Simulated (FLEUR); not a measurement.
# Anisotropy of CrSbO4 monolayer with FLEUR

One state of CrSbO4 monolayer is converged without symmetry. Force theorems then give its anisotropy.

Calculated with FLEUR MaX-R8.1; LDA (VWN) with U = 3.5 eV on Cr d; all-electron FLAPW film, Dirac cores, scalar-relativistic bands.

This is a report of a sequence of runs, with most program output left out.

## Step 1: The starting structure

The cell holds 6 atoms: 1 Cr, 1 Sb and 4 O. Cell: a = 3.121 Å, b = 5.345 Å, c = 17.040 Å, α = 90.0°, β = 90.0°, γ = 90.0°. It derives from CrSbO4. One layer cut from the bulk crystal, unrelaxed. Vacuum lies along c.

Structure file:

```
Cr Sb O
1.0
     3.12120    0.00000    0.00000
     0.00000    5.34507    0.00000
     0.00000    0.00000   17.04024
Cr Sb O
1 1 4
Direct
  0.00000 0.50000 0.50000
  0.50000 0.00000 0.50000
  0.00000 0.16301 0.44013
  0.50000 0.67210 0.44497
  0.00000 0.83699 0.55986
  0.50000 0.32790 0.55503
```

## Step 2: Reference state

The force theorems are single passes in this state's potential, so it has to be converged first. The U counters the self-interaction that shrinks the moments of a localised shell.

No symmetry is used, so that later steps may turn the spins freely; k and −k are joined. FLEUR takes the sheet as a true film: the images along c are dropped, heights are typed in bohr, and the vacuum on both sides is semi-infinite. inpgen writes inp.xml from crystal.txt; cutoffs, mixing, functional, smearing and local orbitals are then set in the file. The k list scf (kpts.xml, not shown) is a Γ-centred 6×6×1 mesh; where the ranks do not divide the number of points, some are split in two of half the weight.

Contents of inp.xml:

```
<?xml version="1.0" encoding="UTF-8" standalone="no"?>
<fleurInput fleurInputVersion="0.39">
   <comment>
      CrSbO4
   </comment>
   <calculationSetup>
      <cutoffs Kmax="4.4" Gmax="13.2" GmaxXC="13.2" numbands="0"/>
      <scfLoop itmax="130" minDistance="0.0001" maxIterBroyd="15" imix="Anderson" alpha="0.03" precondParam="0.0" spinf="2.0" sdNocoIR="T"/>
      <coreElectrons ctail="F" frcor="F" kcrel="0" coretail_lmax="0"/>
      <xcFunctional name="vwn" relativisticCorrections="F"/>
      <magnetism jspins="2" l_noco="F" l_ss="F">
         <qss>0.0 0.0 0.0</qss>
         <mtNocoParams l_mperp="F" l_mtNocoPot="F" l_relaxSQA="F" mag_mixing_scheme="0" mix_RelaxWeightOffD="1.0" l_constrained="F" mix_constr="1.0"/>
         <sourceFreeMag l_sourceFree="F" l_scaleMag="F" mag_scale="1.0"/>
      </magnetism>
      <soc l_soc="F" theta="0.0" phi="0.0" spav="F"/>
      <expertModes spex="0" secvar="F"/>
      <geometryOptimization l_f="F" forcealpha="1.0" forcemix="BFGS" epsdisp="0.00001" epsforce="0.00001"/>
      <ldaU l_linMix="F" mixParam="0.05" spinf="1.0"/>
   </calculationSetup>
   <cell>
      <bzIntegration valenceElectrons="53.0" mode="hist" fermiSmearingEnergy="0.00183747">
         <kPointListSelection listName="scf"/>
         <xi:include xmlns:xi="http://www.w3.org/2001/XInclude" href="kpts.xml"> </xi:include>
      </bzIntegration>
      <xi:include xmlns:xi="http://www.w3.org/2001/XInclude" href="sym.xml"> </xi:include>
      <filmLattice scale="1.0" dVac="7.24" dTilda="9.74">
         <bravaisMatrixFilm>
            <row-1>    5.8982207390060184     0.0000000000000000</row-1>
            <row-2>    0.0000000000000000    10.1007146373634722</row-2>
         </bravaisMatrixFilm>
         <vacuumEnergyParameters vacuum="1" spinUp="-.25" spinDown="-.25"/>
         <vacuumEnergyParameters vacuum="2" spinUp="-.25" spinDown="-.25"/>
      </filmLattice>
   </cell>
   <atomSpecies>
      <species name="Chromium (3.000" element="Cr" atomicNumber="24">
         <mtSphere radius="2.37" gridPoints="783" logIncrement="0.015"/>
         <atomicCutoffs lmax="8" lnonsphr="6"/>
         <electronConfig flipSpins="F">
            <coreConfig>(1s1/2) (2s1/2) (2p1/2) (2p3/2)</coreConfig>
            <valenceConfig>(3s1/2) (3p1/2) (3p3/2) (4s1/2) (3d3/2) (3d5/2)</valenceConfig>
            <stateOccupation state="(4s1/2)" spinUp="0.5" spinDown="0.5"/>
            <stateOccupation state="(3d3/2)" spinUp="1.0" spinDown="1.0"/>
            <stateOccupation state="(3d5/2)" spinUp="3.0" spinDown="0.0"/>
         </electronConfig>
         <energyParameters s="4" p="4" d="3" f="4"/>
         <ldaU l="2" U="3.5" J="0.0" l_amf="F"/>
         <lo type="SCLO" l="0" n="3" eDeriv="0"/>
         <lo type="SCLO" l="1" n="3" eDeriv="0"/>
      </species>
      <species name="Antimony (Sb)" element="Sb" atomicNumber="51">
         <mtSphere radius="2.28" gridPoints="753" logIncrement="0.017"/>
         <atomicCutoffs lmax="8" lnonsphr="6"/>
         <electronConfig flipSpins="F">
            <coreConfig>(1s1/2) (2s1/2) (2p1/2) (2p3/2) (3s1/2) (3p1/2) (3p3/2) (4s1/2) (3d3/2) (3d5/2) (4p1/2) (4p3/2)</coreConfig>
            <valenceConfig>(5s1/2) (4d3/2) (4d5/2) (5p1/2) (5p3/2)</valenceConfig>
            <stateOccupation state="(5p1/2)" spinUp="0.500000" spinDown="0.500000"/>
            <stateOccupation state="(5p3/2)" spinUp="1.000000" spinDown="1.000000"/>
         </electronConfig>
         <energyParameters s="5" p="5" d="5" f="4"/>
         <lo type="SCLO" l="2" n="4" eDeriv="0"/>
      </species>
      <species name="Oxygen (O)" element="O" atomicNumber="8">
         <mtSphere radius="1.29" gridPoints="427" logIncrement="0.024"/>
         <atomicCutoffs lmax="6" lnonsphr="4"/>
         <electronConfig flipSpins="F">
            <coreConfig>(1s1/2)</coreConfig>
            <valenceConfig>(2s1/2) (2p1/2) (2p3/2)</valenceConfig>
            <stateOccupation state="(2p1/2)" spinUp="0.666667" spinDown="0.666667"/>
            <stateOccupation state="(2p3/2)" spinUp="1.333333" spinDown="1.333333"/>
         </electronConfig>
         <energyParameters s="2" p="2" d="3" f="4"/>
      </species>
   </atomSpecies>
   <atomGroups>
      <atomGroup species="Chromium (3.000">
         <filmPos label="                   1">.0000000000 1.000/2.000 .0000000000</filmPos>
         <force calculate="T" relaxXYZ="TTT"/>
         <nocoParams  alpha="0.0" beta="0.0"/>
      </atomGroup>
      <atomGroup species="Antimony (Sb)">
         <filmPos label="                   2">1.000/2.000 .0000000000 .0000000000</filmPos>
         <force calculate="T" relaxXYZ="TTT"/>
         <nocoParams  alpha="0.0" beta="0.0"/>
      </atomGroup>
      <atomGroup species="Oxygen (O)">
         <filmPos label="                   3">.0000000000 .1630060000 -1.9277364672</filmPos>
         <force calculate="T" relaxXYZ="TTT"/>
         <nocoParams  alpha="0.0" beta="0.0"/>
      </atomGroup>
      <atomGroup species="Oxygen (O)">
         <filmPos label="                   4">1.000/2.000 -.3279000000 -1.7719139204</filmPos>
         <force calculate="T" relaxXYZ="TTT"/>
         <nocoParams  alpha="0.0" beta="0.0"/>
      </atomGroup>
      <atomGroup species="Oxygen (O)">
         <filmPos label="                   5">.0000000000 -.1630060000 1.9277364672</filmPos>
         <force calculate="T" relaxXYZ="TTT"/>
         <nocoParams  alpha="0.0" beta="0.0"/>
      </atomGroup>
      <atomGroup species="Oxygen (O)">
         <filmPos label="                   6">1.000/2.000 .3279000000 1.7719139204</filmPos>
         <force calculate="T" relaxXYZ="TTT"/>
         <nocoParams  alpha="0.0" beta="0.0"/>
      </atomGroup>
   </atomGroups>
   <output dos="F" band="F" slice="F">
      <bandDOS minEnergy="-.5*Htr" maxEnergy="0.5*Htr" sigma="0.015" storeEVData="T"/>
      <plotting iplot="0" polar="F">
         <plot TwoD="T" vec1="  1.0  0.0  0.0" vec2="  0.0  1.0  0.0" vec3="  0.0  0.0  1.0" zero="  0.0  0.0 -0.5" file="plot"/>
      </plotting>
      <moessbauerParams electricFieldGradient="F" isomerShift="F" coreHyperfine="F" valenceHyperfine="F"/>
   </output>
</fleurInput>
```

Contents of crystal.txt:

```
CrSbO4
&input film=T cartesian=F /
3.12120400000  0.00000000000  0.00000000000
0.00000000000  5.34506800000  0.00000000000
0.00000000000  0.00000000000  1.00000000000
1.8897261246
1.0 1.0 1.0

6
24 0.00000000000  0.50000000000  0.00000000000 : 3.000
51 0.50000000000  0.00000000000  0.00000000000
8 0.00000000000  0.16300600000  -1.92773646718
8 0.50000000000  0.67210000000  -1.77191392037
8 0.00000000000  0.83699400000  1.92773646718
8 0.50000000000  0.32790000000  1.77191392037

&kpt div1=6 div2=6 div3=1 gamma=T /
```

On the command line:

```sh
$ OMP_NUM_THREADS=1 inpgen -f crystal.txt -nosym -noco > inpgen.log  # inp.xml is then edited as shown
$ OMP_NUM_THREADS=1 mpirun -n 4 fleur_MPI > fleur.log
```

Wall time 2.7 min (4 MPI ranks of Intel Xeon 6975P-C (Granite Rapids), shared host); peak memory 1.6 GiB.

Spin moment in the muffin-tin sphere by atom:

| atom | spin moment in the muffin-tin sphere (μB) |
| --- | --- |
| Cr1 | 2.93 |
| Sb2 | 0.03 |
| O3 | -0.01 |
| O4 | -0.03 |
| O5 | -0.01 |
| O6 | -0.03 |

Read from the output:

| Property | Result |
| --- | --- |
| free energy | -212962.0731 eV |
| program's band gap on this mesh (in a metal only a level spacing) | 1.826 eV |
| magnetization | 3 μB |
| final state | ferromagnetic |

After 33 cycles the largest moment stands at 2.93 μB.

## Step 3: Energy against the direction of the moments

Anisotropy is a small difference, so it is taken from sums over occupied states at a frozen potential, where most errors cancel.

One pass with spin–orbit coupling for each direction, from the saved density. Inversion lets half of the mesh serve, which the program's warning doesn't know. The k list mae (kpts.xml, not shown) is a Γ-centred 12×7×1 mesh.

Changes to inp.xml since step 2:

```diff
@@ -6,4 +6,4 @@
    <calculationSetup>
-      <cutoffs Kmax="4.4" Gmax="13.2" GmaxXC="13.2" numbands="0"/>
-      <scfLoop itmax="130" minDistance="0.0001" maxIterBroyd="15" imix="Anderson" alpha="0.03" precondParam="0.0" spinf="2.0" sdNocoIR="T"/>
+      <cutoffs Kmax="4.4" Gmax="13.2" GmaxXC="13.2" numbands="197"/>
+      <scfLoop itmax="1" minDistance="0.0001" maxIterBroyd="15" imix="Anderson" alpha="0.03" precondParam="0.0" spinf="2.0" sdNocoIR="T"/>
       <coreElectrons ctail="F" frcor="F" kcrel="0" coretail_lmax="0"/>
@@ -15,3 +15,3 @@
       </magnetism>
-      <soc l_soc="F" theta="0.0" phi="0.0" spav="F"/>
+      <soc l_soc="T" theta="0.0" phi="0.0" spav="F"/>
       <expertModes spex="0" secvar="F"/>
@@ -22,3 +22,3 @@
       <bzIntegration valenceElectrons="53.0" mode="hist" fermiSmearingEnergy="0.00183747">
-         <kPointListSelection listName="scf"/>
+         <kPointListSelection listName="mae"/>
          <xi:include xmlns:xi="http://www.w3.org/2001/XInclude" href="kpts.xml"> </xi:include>
@@ -114,2 +114,5 @@
    </output>
+   <forceTheorem>
+      <MAE theta="0.0 1.5707963 1.5707963 0.7853982" phi="0.0 0.0 1.5707963 0.0"/>
+   </forceTheorem>
 </fleurInput>
```

On the command line:

```sh
$ OMP_NUM_THREADS=1 mpirun -n 4 fleur_MPI -warn_only > fleur.log
```

Wall time 58 s (4 MPI ranks); peak memory 1.4 GiB; 3.9 min of CPU time.

Anisotropy energies, by row:

| axis | x | y | z | band energy less the first axis' (meV a cell) |
| --- | --- | --- | --- | --- |
| z | 0 | 0 | 1 | 0 |
| x | 1 | 0 | 0 | 0.0941 |
| y | 0 | 1 | 0 | 0.1371 |
| 45 degrees from z toward x | 0.7071 | 0 | 0.7071 | 0.0471 |

Shape anisotropy is not in these numbers.

## Step 4: Cone spirals

A narrow cone is a small rotation, for which the force theorem holds; spirals of any q fit in this cell.

All spins tilt by 10° and precess with wavevector q. The points are the irreducible ones of a 4×2×1 mesh. The k list spirals (kpts.xml, not shown) is a Γ-centred 8×4×1 mesh.

Changes to inp.xml since step 3:

```diff
@@ -6,3 +6,3 @@
    <calculationSetup>
-      <cutoffs Kmax="4.4" Gmax="13.2" GmaxXC="13.2" numbands="197"/>
+      <cutoffs Kmax="4.4" Gmax="13.2" GmaxXC="13.2" numbands="0"/>
       <scfLoop itmax="1" minDistance="0.0001" maxIterBroyd="15" imix="Anderson" alpha="0.03" precondParam="0.0" spinf="2.0" sdNocoIR="T"/>
@@ -10,3 +10,3 @@
       <xcFunctional name="vwn" relativisticCorrections="F"/>
-      <magnetism jspins="2" l_noco="F" l_ss="F">
+      <magnetism jspins="2" l_noco="T" l_ss="T">
          <qss>0.0 0.0 0.0</qss>
@@ -15,3 +15,3 @@
       </magnetism>
-      <soc l_soc="T" theta="0.0" phi="0.0" spav="F"/>
+      <soc l_soc="F" theta="0.0" phi="0.0" spav="F"/>
       <expertModes spex="0" secvar="F"/>
@@ -22,3 +22,3 @@
       <bzIntegration valenceElectrons="53.0" mode="hist" fermiSmearingEnergy="0.00183747">
-         <kPointListSelection listName="mae"/>
+         <kPointListSelection listName="spirals"/>
          <xi:include xmlns:xi="http://www.w3.org/2001/XInclude" href="kpts.xml"> </xi:include>
@@ -79,3 +79,3 @@
          <force calculate="T" relaxXYZ="TTT"/>
-         <nocoParams  alpha="0.0" beta="0.0"/>
+         <nocoParams  alpha="0.0" beta="0.1745329"/>
       </atomGroup>
@@ -84,3 +84,3 @@
          <force calculate="T" relaxXYZ="TTT"/>
-         <nocoParams  alpha="0.0" beta="0.0"/>
+         <nocoParams  alpha="0.0" beta="0.1745329"/>
       </atomGroup>
@@ -89,3 +89,3 @@
          <force calculate="T" relaxXYZ="TTT"/>
-         <nocoParams  alpha="0.0" beta="0.0"/>
+         <nocoParams  alpha="0.0" beta="0.1745329"/>
       </atomGroup>
@@ -94,3 +94,3 @@
          <force calculate="T" relaxXYZ="TTT"/>
-         <nocoParams  alpha="0.0" beta="0.0"/>
+         <nocoParams  alpha="0.0" beta="0.1745329"/>
       </atomGroup>
@@ -99,3 +99,3 @@
          <force calculate="T" relaxXYZ="TTT"/>
-         <nocoParams  alpha="0.0" beta="0.0"/>
+         <nocoParams  alpha="0.0" beta="0.1745329"/>
       </atomGroup>
@@ -104,3 +104,3 @@
          <force calculate="T" relaxXYZ="TTT"/>
-         <nocoParams  alpha="0.0" beta="0.0"/>
+         <nocoParams  alpha="0.0" beta="0.1745329"/>
       </atomGroup>
@@ -115,3 +115,10 @@
    <forceTheorem>
-      <MAE theta="0.0 1.5707963 1.5707963 0.7853982" phi="0.0 0.0 1.5707963 0.0"/>
+      <spinSpiralDispersion>
+         <q>0.00000000 0.00000000 0.00000000</q>
+         <q>0.00000000 0.50000000 0.00000000</q>
+         <q>0.25000000 0.00000000 0.00000000</q>
+         <q>0.25000000 0.50000000 0.00000000</q>
+         <q>0.50000000 0.00000000 0.00000000</q>
+         <q>0.50000000 0.50000000 0.00000000</q>
+      </spinSpiralDispersion>
    </forceTheorem>
```

Elapsed: 2 min, on 4 MPI ranks; peak memory 1.9 GiB.

Spiral energies, by row:

| q1 | q2 | q3 | band energy less that at q = 0 (meV a cell) |
| --- | --- | --- | --- |
| 0 | 0 | 0 | 0 |
| 0 | 0.5 | 0 | -0.2503 |
| 0.25 | 0 | 0 | 0.2776 |
| 0.25 | 0.5 | 0 | 0.1605 |
| 0.5 | 0 | 0 | 0.6939 |
| 0.5 | 0.5 | 0 | 0.6803 |

## Step 5: What came out

| Property | Result |
| --- | --- |
| reference state, unstable against spirals | ferromagnetic |
| largest sphere moment | 2.93 μB |
| easy direction of those tried | z |
| energy along x less z, force theorem | 0.0941 meV a primitive cell |

By the force theorem the moments prefer z; shape anisotropy is not in it, and in a film it favours the plane. It is not shown converged in the mesh. It belongs to the typed state, which is not the lowest. Under a U the frozen occupation matrices make the force theorem rough. The state was typed, and no other order was converged beside it, so it need not be the ground state.

[Logs and program files are shortened in this print: banners, set-up blocks, solver, clock and traceback lines can be left out without a mark of their own.]

[Logs are printed without paths, hosts, clocks, repeated set-up lines and the standing remarks that a program may print on its own settings, such as how far it seeks lower states.]

[Hosts, paths, dates, database ids (printed as entryN), source tags and the programs' standing remarks are cut or masked in the printed files.]

[Where a cell is said to come from a database of computed structures, the database is the Materials Project.]
